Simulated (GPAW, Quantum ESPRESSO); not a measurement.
Consider ZrCl (P-3m1).

```xyz
4
Lattice="3.3472 0.0000 0.0000 -1.6736 2.8988 0.0000 0.0000 0.0000 9.5681" Properties=species:S:1:pos:R:3 pbc="T T T"
Zr    0.0000    1.9325    3.5294
Zr    1.6736    0.9663    6.0387
Cl    0.0000    1.9325    7.8368
Cl    1.6736    0.9663    1.7313
```

Absorber: atom 3, with 3 Zr at 2.64 Å (pyramidal, site symmetry 3m). Method: Quantum ESPRESSO XSpectra, LDA, excited-electron core hole (neutral cell), 12-atom cell with 5.8 Å between holes, 6×6×3 k points, dipole transitions, Lorentzian half width 0.32 eV up to 4 eV, rising linearly to 2.5 eV at 25 eV.

What does the Cl K edge look like?

Main maxima up to 24 eV above the zero (height): 2.4 eV (1.38), 5.8 eV (1.42), 8.0 eV (1.33) and 19.2 eV (1.11). A K edge sees empty p states; the first features are Cl p mixed into the empty d states of the Zr neighbours, and the broad ones above probably into the cations' higher empty bands. The total-energy difference is 2826.81 eV. One term is added: -17.80 eV, since the hole is spin-paired here and a spin-polarised one costs that much less in the free atom (computed apart). The photon energy is then 2809.01 eV. The functional leaves an error in such absolute values: in the free atom LDA prices this hole 9.7 eV below PBE (computed apart), and PBE is itself good to a few eV.

The Cl K spectrum (energy from the energy zero of the input (xe0, at the border of filled and empty states); intensity scaled to a mean of 1 over the first 20 eV; the points at xe0, where the cut of filled states can leave a spike, are interpolated; polarised curves are means over the symmetry-equivalent atoms):

```
E (eV)  isotropic  ε ⊥ c  ε ∥ c
 -2.00       0.04   0.04   0.04
 -1.25       0.07   0.07   0.06
 -0.50       0.13   0.13   0.11
  0.25       0.42   0.49   0.27
  1.00       0.81   0.92   0.58
  1.75       0.94   0.70   1.42
  2.50       1.38   1.25   1.65
  3.25       1.14   1.15   1.14
  4.00       0.68   0.69   0.65
  4.75       0.78   0.67   0.99
  5.50       1.31   1.01   1.93
  6.25       1.23   1.03   1.63
  7.00       1.13   1.18   1.02
  7.75       1.31   1.48   0.98
  8.50       1.28   1.47   0.91
  9.25       1.16   1.36   0.75
 10.00       0.97   1.11   0.68
 10.75       0.88   0.97   0.68
 11.50       0.84   0.90   0.73
 12.25       0.83   0.84   0.81
 13.00       0.85   0.82   0.89
 13.75       0.86   0.80   0.97
 14.50       0.88   0.82   1.02
 15.25       0.93   0.87   1.05
 16.00       0.98   0.93   1.08
 16.75       1.02   0.97   1.11
 17.50       1.06   1.03   1.12
 18.25       1.09   1.08   1.11
 19.00       1.11   1.13   1.07
 19.75       1.11   1.14   1.04
 20.50       1.09   1.11   1.03
 21.25       1.06   1.08   1.03
 22.00       1.05   1.06   1.05
 22.75       1.05   1.04   1.07
 23.50       1.05   1.03   1.09
 24.25       1.06   1.04   1.10
 25.00       1.06   1.04   1.11
 25.75       1.06   1.04   1.12
 26.50       1.06   1.02   1.12
 27.25       1.05   1.01   1.13
 28.00       1.04   1.00   1.13
 28.75       1.03   0.99   1.12
 29.50       1.02   0.98   1.10
 30.25       1.01   0.97   1.08
 31.00       0.99   0.96   1.05
 31.75       0.98   0.96   1.02
```

The unit cell's mesh shows no gap over 0.35 eV. That is right for a metallic compound; for a small-gap or correlated insulator it would be the fault of the functional or of the assumed magnetic order, and the hole would be screened too well. The holes are only 5.8 Å apart, so the shape is probably not converged with cell size; no larger cell was run here. The structure is a computed Materials Project entry and may be a hypothetical form.

Run times and hardware (LDA, ZrCl, cutoff 51 Ry), on shared hosts:

| program | run | atoms | k-mesh | core hole | hardware | wall time |
| --- | --- | --- | --- | --- | --- | --- |
| Quantum ESPRESSO's pw.x | SCF | 4 | 9×9×3 | – | 4 MPI ranks of Arm Neoverse V2 | 15 s |
| Quantum ESPRESSO's pw.x | SCF | 12 | 5×5×3 | XCH | 4 MPI ranks of Arm Neoverse V2 | 74 s |
| Quantum ESPRESSO's xspectra.x | a stored spectrum broadened anew | 12 | 6×6×3 | XCH | 1 thread of Arm Neoverse V2 | 3.6 s |

Each time is that of one step. Some steps read the files of earlier runs, which need not all be listed here.

[Banner, clock and machine lines of the logs are left out without a mark of their own.]

[Logs are printed without paths, hosts, clocks, repeated set-up lines and the standing remarks that a program may print on its own settings, such as how far it seeks lower states.]

[Hosts, paths, dates, database ids (printed as entryN), source tags and the programs' standing remarks are cut or masked in the printed files.]

[Lists of maxima count a maximum above −3 eV only where it reaches 4 % of the highest in the window and stands out from its surroundings by 2 % of it (1.5 % where it reaches 55 %); shoulders and weaker maxima are passed over, and of the rest the first, up to two pre-edge ones and the few strongest are named.]

[This study's Quantum ESPRESSO runs used version 7.5.]
